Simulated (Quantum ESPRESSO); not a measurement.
**GeRh: parallel and opposed starts**

Aim: find out which collinear order of GeRh costs least.

Program: Quantum ESPRESSO 7.5. Level of theory: PBE; plane waves with GBRV 1.5 PBE potentials, no spin-orbit coupling. Results are calculated unless marked as measured.

## 1. The structure

Symmetry: P2_13, No. 198, cubic system. The conventional cell has a = 4.908 Å, b = 4.908 Å, c = 4.908 Å, α = 90.00°, β = 90.00°, γ = 90.00°. Nearest to Ge lie 4 Rh at 2.42 to 2.47 Å. Nearest to Rh lie 4 Ge at 2.42 to 2.47 Å. Farther neighbours are not listed.

The cell comes from Materials Project 2023-11-01, a database of computed structures, and need not be the stable phase.

## 2. Run 1, typed as ferro ++++

The signs are those of the starting moments on the seeded atoms, the atoms that are given a moment.

Input file pw.in:

```
&CONTROL
  calculation = 'scf'
  prefix = 'pwscf'
  outdir = './tmp'
  pseudo_dir = './pseudo'
  disk_io = 'nowf'
/
&SYSTEM
  ibrav = 0
  celldm(1) = 8
  nat = 8
  ntyp = 2
  ecutwfc = 40
  ecutrho = 280
  nbnd = 74
  occupations = 'smearing'
  smearing = 'fd'
  degauss = 0.00367493
  nspin = 2
  starting_magnetization(1) = 0
  starting_magnetization(2) = 0.0667
/
&ELECTRONS
  conv_thr = 1.6d-08
  electron_maxstep = 150
  mixing_beta = 0.3
/
ATOMIC_SPECIES
Ge     72.6300 ge_pbe_v1.4.uspp.F.UPF
Rh    102.9055 rh_pbe_v1.4.uspp.F.UPF
CELL_PARAMETERS alat
   1.1594388724772    0.0000000000000    0.0000000000000
   0.0000000000000    1.1594388724772    0.0000000000000
   0.0000000000000    0.0000000000000    1.1594388724772
ATOMIC_POSITIONS crystal
Ge      0.1662818700    0.3337181300    0.6662818700
Ge      0.3337181300    0.6662818700    0.1662818700
Ge      0.6662818700    0.1662818700    0.3337181300
Ge      0.8337181300    0.8337181300    0.8337181300
Rh      0.8822094400    0.6177905600    0.3822094400
Rh      0.6177905600    0.3822094400    0.8822094400
Rh      0.3822094400    0.8822094400    0.6177905600
Rh      0.1177905600    0.1177905600    0.1177905600
K_POINTS automatic
6 6 6 0 0 0
```

On the command line:

```console
$ OMP_NUM_THREADS=1 mpirun -n 4 pw.x -nk 4 -in pw.in > pw.out
```

What it wrote:

```text
Program PWSCF v.7.5 starts

     Message from routine setup:
     using ibrav=0 with symmetry is DISCOURAGED, use correct ibrav instead

     K-points division:     npool     =       4
     Subspace diagonalization in iterative solution of the eigenvalue problem:

     G-vector sticks info
     --------------------
     sticks:   dense  smooth     PW     G-vecs:    dense   smooth      PW
     Sum        1917    1093    333                63077    27201    4457

     Using Slab Decomposition

     bravais-lattice index     =            0
     lattice parameter (alat)  =       8.0000  a.u.
     unit-cell volume          =     798.0196 (a.u.)^3
     number of atoms/cell      =            8
     number of atomic types    =            2
     number of electrons       =       116.00
     number of Kohn-Sham states=           74
     kinetic-energy cutoff     =      40.0000  Ry
     charge density cutoff     =     280.0000  Ry
     scf convergence threshold =      1.6E-08
     mixing beta               =       0.3000
     number of iterations used =            8  plain     mixing
     Exchange-correlation=  SLA  PW   PBX  PBC
                           (   1   4   3   4   0   0   0)

     celldm(1)=   8.000000  celldm(2)=   0.000000  celldm(3)=   0.000000
     celldm(4)=   0.000000  celldm(5)=   0.000000  celldm(6)=   0.000000

     crystal axes: (cart. coord. in units of alat)
               a(1) = (   1.159439   0.000000   0.000000 )
               a(2) = (   0.000000   1.159439   0.000000 )
               a(3) = (   0.000000   0.000000   1.159439 )

     reciprocal axes: (cart. coord. in units 2 pi/alat)
               b(1) = (  0.862486  0.000000  0.000000 )
               b(2) = (  0.000000  0.862486  0.000000 )
               b(3) = (  0.000000  0.000000  0.862486 )

     PseudoPot. # 1 for Ge read from file:
     ge_pbe_v1.4.uspp.F.UPF
     Pseudo is Ultrasoft + core correction, Zval = 14.0
     Generated by new atomic code, or converted to UPF format
     Using radial grid of  873 points,  6 beta functions with:
                l(1) =   0
                l(2) =   0
                l(3) =   1
                l(4) =   1
                l(5) =   2
                l(6) =   2
     Q(r) pseudized with  8 coefficients,  rinner =    1.400   1.400   1.400
                                                       1.400   1.400

     PseudoPot. # 2 for Rh read from file:
     rh_pbe_v1.4.uspp.F.UPF
     Pseudo is Ultrasoft + core correction, Zval = 15.0
     Generated by new atomic code, or converted to UPF format
     Using radial grid of  969 points,  7 beta functions with:
                l(1) =   0
                l(2) =   0
                l(3) =   1
                l(4) =   1
                l(5) =   2
                l(6) =   2
                l(7) =   2
     Q(r) pseudized with  8 coefficients,  rinner =    1.200   1.200   1.200
                                                       1.200   1.200

     atomic species   valence    mass     pseudopotential
     Ge               14.00    72.63000     Ge( 1.00)
     Rh               15.00   102.90550     Rh( 1.00)

     Starting magnetic structure
     atomic species   magnetization
     Ge              0.000
     Rh              0.067

     12 Sym. Ops. (no inversion) found ( 9 have fractional translation)

   Cartesian axes

     site n.     atom                  positions (alat units)
         1        Ge     tau(   1) = (   0.1927937   0.3869258   0.7725131  )
         2        Ge     tau(   2) = (   0.3869258   0.7725131   0.1927937  )
         3        Ge     tau(   3) = (   0.7725131   0.1927937   0.3869258  )
         4        Ge     tau(   4) = (   0.9666452   0.9666452   0.9666452  )
         5        Rh     tau(   5) = (   1.0228679   0.7162904   0.4431485  )
         6        Rh     tau(   6) = (   0.7162904   0.4431485   1.0228679  )
         7        Rh     tau(   7) = (   0.4431485   1.0228679   0.7162904  )
         8        Rh     tau(   8) = (   0.1365710   0.1365710   0.1365710  )

     number of k points=    24  Fermi-Dirac smearing, width (Ry)=  0.0037
                       cart. coord. in units 2pi/alat
        k(    1) = (   0.0000000   0.0000000   0.0000000), wk =   0.0046296
        k(    2) = (   0.0000000   0.0000000   0.1437477), wk =   0.0277778
        k(    3) = (   0.0000000   0.0000000   0.2874954), wk =   0.0277778
        k(    4) = (   0.0000000   0.0000000  -0.4312431), wk =   0.0138889
        k(    5) = (   0.0000000   0.1437477   0.1437477), wk =   0.0555556
        [... 19 further k-points ...]

     Dense  grid:    63077 G-vectors     FFT dimensions: (  50,  50,  50)

     Smooth grid:    27201 G-vectors     FFT dimensions: (  40,  40,  40)

     Generating pointlists ...
     new r_m :   0.2353 (alat units)  1.8826 (a.u.) for type    1
     new r_m :   0.2353 (alat units)  1.8826 (a.u.) for type    2

     Initial potential from superposition of free atoms

     starting charge     113.9961, renormalised to     116.0000

     negative rho (up, down):  1.235E-01 1.079E-01
     Starting wfcs are   84 randomized atomic wfcs

     Self-consistent Calculation

     iteration #  1     ecut=    40.00 Ry     beta= 0.30
     Davidson diagonalization with overlap
     ethr =  1.00E-02,  avg # of iterations =  3.4

     Threshold (ethr) on eigenvalues was too large:
     Diagonalizing with lowered threshold

     Davidson diagonalization with overlap
     ethr =  9.41E-04,  avg # of iterations =  1.0

     negative rho (up, down):  1.219E-01 1.117E-01

     total energy              =   -1539.66764616 Ry
     estimated scf accuracy    <       1.11273006 Ry

     total magnetization       =     0.41 Bohr mag/cell
     absolute magnetization    =     0.98 Bohr mag/cell

     iteration #  2     ecut=    40.00 Ry     beta= 0.30
     Davidson diagonalization with overlap
     ethr =  9.59E-04,  avg # of iterations =  1.5

     negative rho (up, down):  1.201E-01 1.147E-01

     total energy              =   -1539.66903802 Ry
     estimated scf accuracy    <       0.22967358 Ry

     total magnetization       =     0.25 Bohr mag/cell
     absolute magnetization    =     0.74 Bohr mag/cell

     iteration #  3     ecut=    40.00 Ry     beta= 0.30
     Davidson diagonalization with overlap
     ethr =  1.98E-04,  avg # of iterations =  2.5

     negative rho (up, down):  1.192E-01 1.168E-01

     total energy              =   -1539.69095019 Ry
     estimated scf accuracy    <       0.04038114 Ry

     total magnetization       =     0.15 Bohr mag/cell
     absolute magnetization    =     0.55 Bohr mag/cell

     [... further iterations left out ...]

     iteration #  8     ecut=    40.00 Ry     beta= 0.30
     Davidson diagonalization with overlap
     ethr =  1.90E-08,  avg # of iterations =  1.7

     negative rho (up, down):  1.186E-01 1.187E-01

     total energy              =   -1539.70016616 Ry
     estimated scf accuracy    <       0.00000120 Ry

     total magnetization       =     0.00 Bohr mag/cell
     absolute magnetization    =     0.01 Bohr mag/cell

     iteration #  9     ecut=    40.00 Ry     beta= 0.30
     Davidson diagonalization with overlap
     ethr =  1.04E-09,  avg # of iterations =  2.3

     negative rho (up, down):  1.186E-01 1.186E-01

     total energy              =   -1539.70016678 Ry
     estimated scf accuracy    <       0.00000023 Ry

     total magnetization       =     0.00 Bohr mag/cell
     absolute magnetization    =     0.00 Bohr mag/cell

     iteration # 10     ecut=    40.00 Ry     beta= 0.30
     Davidson diagonalization with overlap
     ethr =  1.96E-10,  avg # of iterations =  2.4

     negative rho (up, down):  1.186E-01 1.186E-01

     total energy              =   -1539.70016703 Ry
     estimated scf accuracy    <       0.00000003 Ry

     total magnetization       =    -0.00 Bohr mag/cell
     absolute magnetization    =     0.00 Bohr mag/cell

     iteration # 11     ecut=    40.00 Ry     beta= 0.30
     Davidson diagonalization with overlap
     ethr =  2.22E-11,  avg # of iterations =  2.0

     negative rho (up, down):  1.186E-01 1.186E-01

     Magnetic moment per site  (integrated on atomic sphere of radius R)
     atom   1 (R=0.235)  charge= 11.7285  magn= -0.0000
     atom   2 (R=0.235)  charge= 11.7285  magn= -0.0000
     atom   3 (R=0.235)  charge= 11.7285  magn= -0.0000
     atom   4 (R=0.235)  charge= 11.7285  magn= -0.0000
     atom   5 (R=0.235)  charge= 12.4565  magn=  0.0001
     atom   6 (R=0.235)  charge= 12.4565  magn=  0.0001
     atom   7 (R=0.235)  charge= 12.4565  magn=  0.0001
     atom   8 (R=0.235)  charge= 12.4565  magn=  0.0001

     End of self-consistent calculation

     [... lines left out ...]
     the Fermi energy is    17.2534 ev

!    total energy              =   -1539.70016707 Ry
     estimated scf accuracy    <          6.0E-09 Ry
     smearing contrib. (-TS)   =      -0.00079500 Ry
     internal energy E=F+TS    =   -1539.69937208 Ry

     The total energy is F=E-TS. E is the sum of the following terms:
     one-electron contribution =    -530.80374301 Ry
     hartree contribution      =     381.02652318 Ry
     xc contribution           =    -353.87407141 Ry
     ewald contribution        =   -1036.04808084 Ry

     total magnetization       =     0.00 Bohr mag/cell
     absolute magnetization    =     0.00 Bohr mag/cell

     convergence has been achieved in  11 iterations

=------------------------------------------------------------------------------=
   JOB DONE.
=------------------------------------------------------------------------------=
```

Elapsed: 60 s, on 4 MPI ranks of Intel Xeon Platinum 8375C at 2.90GHz (Ice Lake), shared host; peak memory 0.76 GiB.

Spin moment in the atom's sphere by atom:

| atom | spin moment in the atom's sphere (μB) |
| --- | --- |
| Ge1 | 0.0000 |
| Ge2 | 0.0000 |
| Ge3 | 0.0000 |
| Ge4 | 0.0000 |
| Rh5 | 0.0001 |
| Rh6 | 0.0001 |
| Rh7 | 0.0001 |
| Rh8 | 0.0001 |

Read from the output:

```yaml
smearing_term_ts: 0.01082 eV
magnetization: 0 μB
absolute_magnetization: 0 μB
final_state: non-magnetic
```

## 3. Run 2, typed as antiferro ++−−

Changes to pw.in since step 2:

```diff
@@ -11,6 +11,6 @@
   nat = 8
-  ntyp = 2
+  ntyp = 3
   ecutwfc = 40
   ecutrho = 280
-  nbnd = 74
+  nbnd = 72
   occupations = 'smearing'
@@ -21,2 +21,3 @@
   starting_magnetization(2) = 0.0667
+  starting_magnetization(3) = -0.0667
 /
@@ -29,3 +30,4 @@
 Ge     72.6300 ge_pbe_v1.4.uspp.F.UPF
-Rh    102.9055 rh_pbe_v1.4.uspp.F.UPF
+Rh1   102.9055 rh_pbe_v1.4.uspp.F.UPF
+Rh2   102.9055 rh_pbe_v1.4.uspp.F.UPF
 CELL_PARAMETERS alat
@@ -39,6 +41,6 @@
 Ge      0.8337181300    0.8337181300    0.8337181300
-Rh      0.8822094400    0.6177905600    0.3822094400
-Rh      0.6177905600    0.3822094400    0.8822094400
-Rh      0.3822094400    0.8822094400    0.6177905600
-Rh      0.1177905600    0.1177905600    0.1177905600
+Rh1     0.8822094400    0.6177905600    0.3822094400
+Rh1     0.6177905600    0.3822094400    0.8822094400
+Rh2     0.3822094400    0.8822094400    0.6177905600
+Rh2     0.1177905600    0.1177905600    0.1177905600
 K_POINTS automatic
```

What it wrote:

```text
[banner, memory and clock lines left out]
Program PWSCF v.7.5 starts

     Message from routine setup:
     using ibrav=0 with symmetry is DISCOURAGED, use correct ibrav instead

     bravais-lattice index     =            0
     lattice parameter (alat)  =       8.0000  a.u.
     unit-cell volume          =     798.0196 (a.u.)^3
     number of atoms/cell      =            8
     number of atomic types    =            3
     number of electrons       =       116.00
     number of Kohn-Sham states=           72
     kinetic-energy cutoff     =      40.0000  Ry
     charge density cutoff     =     280.0000  Ry
     scf convergence threshold =      1.6E-08
     mixing beta               =       0.3000
     number of iterations used =            8  plain     mixing
     Exchange-correlation=  SLA  PW   PBX  PBC
                           (   1   4   3   4   0   0   0)

     celldm(1)=   8.000000  celldm(2)=   0.000000  celldm(3)=   0.000000
     celldm(4)=   0.000000  celldm(5)=   0.000000  celldm(6)=   0.000000

     crystal axes: (cart. coord. in units of alat)
               a(1) = (   1.159439   0.000000   0.000000 )
               a(2) = (   0.000000   1.159439   0.000000 )
               a(3) = (   0.000000   0.000000   1.159439 )

     reciprocal axes: (cart. coord. in units 2 pi/alat)
               b(1) = (  0.862486  0.000000  0.000000 )
               b(2) = (  0.000000  0.862486  0.000000 )
               b(3) = (  0.000000  0.000000  0.862486 )

     PseudoPot. # 1 for Ge read from file:
     ge_pbe_v1.4.uspp.F.UPF
     Pseudo is Ultrasoft + core correction, Zval = 14.0

     PseudoPot. # 2 for Rh read from file:
     rh_pbe_v1.4.uspp.F.UPF
     Pseudo is Ultrasoft + core correction, Zval = 15.0

     PseudoPot. # 3 for Rh read from file:
     rh_pbe_v1.4.uspp.F.UPF
     Pseudo is Ultrasoft + core correction, Zval = 15.0

     atomic species   valence    mass     pseudopotential
     Ge               14.00    72.63000     Ge( 1.00)
     Rh1              15.00   102.90550     Rh( 1.00)
     Rh2              15.00   102.90550     Rh( 1.00)

     Starting magnetic structure
     atomic species   magnetization
     Ge              0.000
     Rh1             0.067
     Rh2            -0.067

      2 Sym. Ops. (no inversion) found ( 1 have fractional translation)

   Cartesian axes

     site n.     atom                  positions (alat units)
         1        Ge     tau(   1) = (   0.1927937   0.3869258   0.7725131  )
         2        Ge     tau(   2) = (   0.3869258   0.7725131   0.1927937  )
         3        Ge     tau(   3) = (   0.7725131   0.1927937   0.3869258  )
         4        Ge     tau(   4) = (   0.9666452   0.9666452   0.9666452  )
         5        Rh1    tau(   5) = (   1.0228679   0.7162904   0.4431485  )
         6        Rh1    tau(   6) = (   0.7162904   0.4431485   1.0228679  )
         7        Rh2    tau(   7) = (   0.4431485   1.0228679   0.7162904  )
         8        Rh2    tau(   8) = (   0.1365710   0.1365710   0.1365710  )

     number of k points=    80  Fermi-Dirac smearing, width (Ry)=  0.0037
                       cart. coord. in units 2pi/alat
        k(    1) = (   0.0000000   0.0000000   0.0000000), wk =   0.0046296
        k(    2) = (   0.0000000   0.0000000   0.1437477), wk =   0.0092593
        k(    3) = (   0.0000000   0.0000000   0.2874954), wk =   0.0092593
        k(    4) = (   0.0000000   0.0000000  -0.4312431), wk =   0.0046296
        k(    5) = (   0.0000000   0.1437477   0.1437477), wk =   0.0185185
        [... 75 further k-points ...]

     Dense  grid:    63077 G-vectors     FFT dimensions: (  50,  50,  50)

     Smooth grid:    27201 G-vectors     FFT dimensions: (  40,  40,  40)

     Generating pointlists ...
     new r_m :   0.2353 (alat units)  1.8826 (a.u.) for type    1
     new r_m :   0.2353 (alat units)  1.8826 (a.u.) for type    2
     new r_m :   0.2353 (alat units)  1.8826 (a.u.) for type    3

     Initial potential from superposition of free atoms

     starting charge     113.9961, renormalised to     116.0000

     negative rho (up, down):  1.157E-01 1.157E-01
     Starting wfcs are   84 randomized atomic wfcs

     Self-consistent Calculation

     iteration #  1     ecut=    40.00 Ry     beta= 0.30
     Davidson diagonalization with overlap
     ethr =  1.00E-02,  avg # of iterations =  2.7

     Threshold (ethr) on eigenvalues was too large:
     Diagonalizing with lowered threshold

     Davidson diagonalization with overlap
     ethr =  9.31E-04,  avg # of iterations =  1.0

     negative rho (up, down):  1.168E-01 1.168E-01

     total energy              =   -1539.67018797 Ry
     estimated scf accuracy    <       1.10506531 Ry

     total magnetization       =    -0.00 Bohr mag/cell
     absolute magnetization    =     1.17 Bohr mag/cell

     iteration #  2     ecut=    40.00 Ry     beta= 0.30
     Davidson diagonalization with overlap
     ethr =  9.53E-04,  avg # of iterations =  1.5

     negative rho (up, down):  1.175E-01 1.175E-01

     total energy              =   -1539.66819581 Ry
     estimated scf accuracy    <       0.22785295 Ry

     total magnetization       =     0.00 Bohr mag/cell
     absolute magnetization    =     0.89 Bohr mag/cell

     [... further iterations left out ...]

     iteration # 11     ecut=    40.00 Ry     beta= 0.30
     Davidson diagonalization with overlap
     ethr =  1.65E-10,  avg # of iterations =  2.1

     negative rho (up, down):  1.186E-01 1.186E-01

     total energy              =   -1539.70016703 Ry
     estimated scf accuracy    <       0.00000003 Ry

     total magnetization       =     0.00 Bohr mag/cell
     absolute magnetization    =     0.00 Bohr mag/cell

     iteration # 12     ecut=    40.00 Ry     beta= 0.30
     Davidson diagonalization with overlap
     ethr =  2.84E-11,  avg # of iterations =  2.0

     negative rho (up, down):  1.186E-01 1.186E-01

     Magnetic moment per site  (integrated on atomic sphere of radius R)
     atom   1 (R=0.235)  charge= 11.7285  magn=  0.0000
     atom   2 (R=0.235)  charge= 11.7285  magn=  0.0000
     atom   3 (R=0.235)  charge= 11.7285  magn= -0.0000
     atom   4 (R=0.235)  charge= 11.7285  magn= -0.0000
     atom   5 (R=0.235)  charge= 12.4565  magn=  0.0001
     atom   6 (R=0.235)  charge= 12.4565  magn=  0.0001
     atom   7 (R=0.235)  charge= 12.4565  magn= -0.0001
     atom   8 (R=0.235)  charge= 12.4565  magn= -0.0001

     End of self-consistent calculation

     Number of k-points >= 100: set verbosity='high' to print the bands.

     the Fermi energy is    17.2533 ev

!    total energy              =   -1539.70016706 Ry
     estimated scf accuracy    <       0.00000001 Ry
     smearing contrib. (-TS)   =      -0.00079500 Ry
     internal energy E=F+TS    =   -1539.69937206 Ry

     The total energy is F=E-TS. E is the sum of the following terms:
     one-electron contribution =    -530.80378697 Ry
     hartree contribution      =     381.02659948 Ry
     xc contribution           =    -353.87410374 Ry
     ewald contribution        =   -1036.04808084 Ry

     total magnetization       =     0.00 Bohr mag/cell
     absolute magnetization    =     0.00 Bohr mag/cell

     convergence has been achieved in  12 iterations
```

Wall time 3.2 min (4 MPI ranks); peak memory 1.3 GiB.

Spin moment in the atom's sphere by atom:

| atom | spin moment in the atom's sphere (μB) |
| --- | --- |
| Ge1 | 0.0000 |
| Ge2 | 0.0000 |
| Ge3 | 0.0000 |
| Ge4 | 0.0000 |
| Rh5 | 0.0001 |
| Rh6 | 0.0001 |
| Rh7 | -0.0001 |
| Rh8 | -0.0001 |

Read from the output:

```
smearing term TS       : 0.01082 eV
magnetization          : 0 μB
absolute magnetization : 0 μB
final state            : non-magnetic
```

(Continued in part 2 of 2.)

[Logs and program files are shortened in this print: banners, set-up blocks, solver, clock and traceback lines can be left out without a mark of their own.]

[Logs are printed without paths, hosts, clocks, repeated set-up lines and the standing remarks that a program may print on its own settings, such as how far it seeks lower states.]

[Hosts, paths, dates, database ids (printed as entryN), source tags and the programs' standing remarks are cut or masked in the printed files.]

[Where a cell is said to come from a database of computed structures, the database is the Materials Project.]
